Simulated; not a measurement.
# Bands by layer and vacuum level of monolayer InSe, part 3 of 3

Wanted: the bands by layer, the work function or ionisation potential, and valence spectra of monolayer InSe.

What experiments report for this system:
- Spin–orbit splitting, v1 (±3/2) to v1 (±1/2) splitting at Gamma: 400 meV (micro-ARPES; exfoliated monolayer under graphene; 100 K; Graphene-covered monolayer; splitting between valence subbands, may include more than pure spin-orbit coupling; large uncertainty). “Indirect to direct gap crossover in two-dimensional InSe revealed by ARPES”, 2019, arxiv:1901.06943.

DFT, PBEsol, plane-wave PAW, default files, scalar-relativistic (the session's first sound run).

So far, gap on the k-mesh (eV): step 2 (relaxation) 1.62; step 3 (bands by layer) 1.62.

**4. With spin–orbit coupling**

This step: DFT, PBEsol, plane-wave PAW, default files, with spin-orbit coupling.

Spin–orbit coupling splits and shifts levels of heavy atoms, so the bands are solved again with spinors.

File input.yaml:

```yaml
crystal:
  lattice:
    - [3.9999999999, 0.0, 0.0]
    - [-2.0, 3.4641016151, 0.0]
    - [0.0, 0.0, 20.357712]
  atoms:
    - { symbol: Se, position: [0.3333333333, 0.6666666667, 0.6301632062] }
    - { symbol: In, position: [0.6666666667, 0.3333333333, 0.5676681333] }
    - { symbol: In, position: [0.6666666667, 0.3333333333, 0.4323986736] }
    - { symbol: Se, position: [0.3333333333, 0.6666666667, 0.3699358209] }
kpoints:
  mp_grid: { grid: [6, 6, 1] }
  band_path:
    path:
      - [0.3333333333333, 0.3333333333333, 0.0]
      - [0.0, 0.0, 0.0]
      - [0.5, 0.0, 0.0]
      - [0.3333333333333, 0.3333333333333, 0.0]
    npoints: 20
scf:
  occupations: { method: fermi_dirac, width: 0.02 }
  n_extra_bands: 16
hamiltonian:
  xc: pbesol
  pseudopotentials: { kind: paw_fr }
output:
  forces: true
  write_potential: true
  volumetric_format: []
  fatbands: true
magnetization:
  noncollinear: true
  spin_orbit: true
```

Started as:

```console
> dft run input.yaml --threads 4 --pin off --max-ram 10240MiB --backend cpu --events-out ev --progress --plain --runs-dir out
```

Numbers of over 12 decimals in the logs are rounded to 6 here.

Log:

```text
[...]
non-collinear run that drives no moment, with spin-orbit: no starting moment large enough to seed its density (crystal.atoms[].spin), no starting occupations that ask for one, no magnetisation constraint and no magnetic field, so the semilocal B_xc is pinned to zero
Crystal: 4 atoms, lattice volume = 282.085 Å³
Basis set: ecut = 420 eV, 5553 PW (Γ), exchange–correlation on 54×54×288 points (8 copies of the dense FFT grid, shifted against one another)
Bands: 74, of which v1, the nominal top of the filled ones, is band 58 counted from 1 (57 counted from 0)
Symmetry: 12 space group operations + 12 with time reversal
[...]
k-points: 7 of 36 (time reversal used)
Projection manifold: j_resolved (fully-relativistic pseudo-atomic orbitals)
[...]
SCF iter   1: F=—  HF=-21905.660476 eV  |F-HF|=—  |Δ(HF+E_count)|=         —  Δρ=1.89e-2  dr2=1.75e0  dr2_m=0.00e0 (ungated)  ethr=2.99e-3  |M|=0.00e0 ∫|m|=0.00e0 μB  |m|>n=0.0e0 m-floor=0.0e0 τ_xc=0.0e0  β_m=0.30  ⟨swp⟩=2.3  Hψ=3562  notcnv=0
[...]
spin=Noncollinear: Resta preconditioning applied to the charge; magnetization (m_x, m_y, m_z) channels mix plain (no charge-response kernel on spin).
SCF iter   2: F=—  HF=-21905.272116 eV  |F-HF|=—  |Δ(HF+E_count)|=   3.88e-1  Δρ=1.16e-2  dr2=4.41e-1  dr2_m=0.00e0 (ungated)  ethr=2.99e-3  |M|=0.00e0 ∫|m|=0.00e0 μB  |m|>n=0.0e0 m-floor=0.0e0 τ_xc=0.0e0  β_m=0.43  ⟨swp⟩=3.1  Hψ=713  notcnv=0
[...]
SCF iter   8: F=-21905.178959 eV  HF=-21905.178959 eV  |F-HF|=1.71e-8  |Δ(HF+E_count)|=   1.05e-6  Δρ=3.85e-6  dr2=4.25e-8  dr2_m=0.00e0 (ungated)  ethr=1.72e-10  |M|=0.00e0 ∫|m|=0.00e0 μB  |m|>n=0.0e0 m-floor=0.0e0 τ_xc=0.0e0  ⟨swp⟩=18.6  Hψ=4569  notcnv=0
SCF 1 converged in 8 iterations: F = -21905.178959 eV  dr2 = 4.25e-8
[...]
SCF converged after 8 iterations
Magnetization: |M| = 0.0000 μB,  M = (+0.0000, +0.0000, +0.0000) μB
Absolute magnetization: 0.0000 μB (∫|m|)
  site 0: m = (+0.0000, +0.0000, +0.0000) μB, |m| = 0.0000 μB  (R = 1.09 Å)
  site 1: m = (+0.0000, +0.0000, +0.0000) μB, |m| = 0.0000 μB  (R = 1.09 Å)
  site 2: m = (+0.0000, +0.0000, +0.0000) μB, |m| = 0.0000 μB  (R = 1.09 Å)
  site 3: m = (+0.0000, +0.0000, +0.0000) μB, |m| = 0.0000 μB  (R = 1.09 Å)
Free energy (F): -21905.178959 eV
[...]
Internal energy: -21905.178959 eV  (E = F + TS)
E sigma→0 (E₀):  -21905.178959 eV
Fermi energy:    -0.010946 eV
[...]
--- Forces (eV/Å), atoms counted from 1 ---
  atom   1  Se    -0.00000000    -0.00000000     0.05848927
  atom   2  In     0.00000000     0.00000000     0.03960451
  atom   3  In     0.00000000     0.00000000    -0.03960451
  atom   4  Se    -0.00000000    -0.00000000    -0.05848927
  max |Σ_I F_I| component: 2.08e-17 eV/Å
--- Band table (eV; the first three rows and the last of 7) ---
  k-point 0: bands = [... 54 lower, -1.1248, -1.1248, -0.8644, -0.8644, 0.7713, 0.7713, 1.9080, 1.9080, ... 12 higher]
  k-point 1: bands = [... 54 lower, -1.5648, -1.5648, -0.8297, -0.8297, 1.7506, 1.7506, 2.5724, 2.5724, ... 12 higher]
  k-point 2: bands = [... 54 lower, -2.0530, -2.0530, -1.2010, -1.2010, 1.5808, 1.5808, 1.8443, 1.8443, ... 12 higher]
  k-point 6: bands = [... 54 lower, -2.1952, -2.1392, -2.0301, -1.9373, 1.6484, 1.6688, 2.3240, 2.4617, ... 12 higher]
```

Elapsed: 2.1 min, on 4 threads of Arm Neoverse V1, shared host; peak memory 2.1 GiB.

This step gave:

```
free energy                                                         : -21905.1790 eV
Fermi energy                                                        : -0.01095 eV
gap on the k-mesh                                                   : 1.601 eV
gap on the path                                                     : 1.591 eV
least direct gap on the path                                        : 1.636 eV
valence top on path                                                 : 0.0099 eV
ionisation potential, upper face                                    : 5.955 eV
upper vacuum level less the lowest empty level (Kohn–Sham affinity) : 4.354 eV
ionisation potential, lower face                                    : 5.955 eV
```

Electronic bands along the path, in eV, zero at the valence-band maximum; v1 is the highest filled band, c1 the lowest empty one:

```csv
point,v4,v3,v2,v1,c1,c2,c3,c4
K,-1.37,-1.31,-1.20,-1.11,2.48,2.50,3.15,3.29
halfway,-1.48,-1.43,-0.16,-0.14,3.09,3.19,3.27,3.30
Γ,-0.29,-0.29,-0.04,-0.04,1.60,1.60,2.74,2.74
halfway,-0.99,-0.99,-0.09,-0.09,2.80,2.80,2.83,2.83
M,-1.44,-1.44,-0.98,-0.98,2.23,2.23,2.36,2.36
halfway,-1.43,-1.38,-1.03,-0.98,2.60,2.62,2.88,2.97
K,-1.37,-1.31,-1.20,-1.11,2.48,2.50,3.15,3.29
```

The two runs compared:

```csv
quantity,this run,base run,difference
"ionisation potential, upper face (eV)",5.9553,5.9807,-0.0254
upper vacuum level less the lowest empty level (Kohn–Sham affinity) (eV),4.3543,4.3624,-0.00810
gap on the k-mesh (eV),1.6010,1.6184,-0.0174
```

The path shows an indirect gap of 1.59 eV (valence top between K and Γ, conduction bottom at Γ). The least direct gap is 1.64 eV.

**5. Results**

```
ionisation potential          : 5.98 eV
electron affinity (Kohn–Sham) : 4.36 eV
```

**Reading.** The valence top of monolayer InSe lies 5.98 eV below the vacuum and the lowest empty level 4.36 eV without spin–orbit coupling (5.96 and 4.35 eV with it). The gap on the path is indirect, from a point between K and Γ to Γ; with spin–orbit coupling it is indirect, from a point between K and Γ to Γ, 1.59 eV. At 21.2 eV the valence spectrum has its highest listed peaks within 9.95 eV at 0.1 eV (Se 4p), 0.8 eV (Se 4p), 1.5 eV (Se 4p), 2.1 eV (Se 4p) and 2.7 eV (Se 4p). At 1486.7 eV the valence spectrum has its highest listed peaks within 13 eV at 0.8 eV (Se 4p), 1.5 eV (Se 4p), 2.1 eV (Se 4p) and 11.5 eV (Se 4s), and the deeper In 4d line at 13.7 eV is higher still (without the spin–orbit splitting that a measurement shows). The shell named is the one with most of the intensity, cross sections included, not always the one with most states there. In the main run, from 1486.7 eV towards hard X-rays the Se 4s share grows by 28 points, as its cross section falls more slowly with photon energy than those of the shells it gains on. With spin-orbit coupling on, the ionisation potential moves from 5.98 to 5.96 eV. No difference from the measured values is worked out, since they weren't matched one to one with these outputs. The in-plane lattice is the parent's, not this functional's own, and band edges are sensitive to such strain. Semilocal functionals put filled localised shells such as In 4d too near the top of the filled states. The affinity uses the Kohn–Sham gap, which is too small, so the true affinity is lower and the true ionisation potential usually higher.

[Logs are printed without paths, hosts, clocks, repeated set-up lines and the standing remarks that a program may print on its own settings, such as how far it seeks lower states.]

[Hosts, paths, dates, database ids (printed as entryN), source tags and the programs' standing remarks are cut or masked in the printed files.]

[Maps of the electrostatic potential energy from the program leave out the sawtooth potential of an applied field or a dipole correction, so their vacuum need not be flat; work functions include it.]
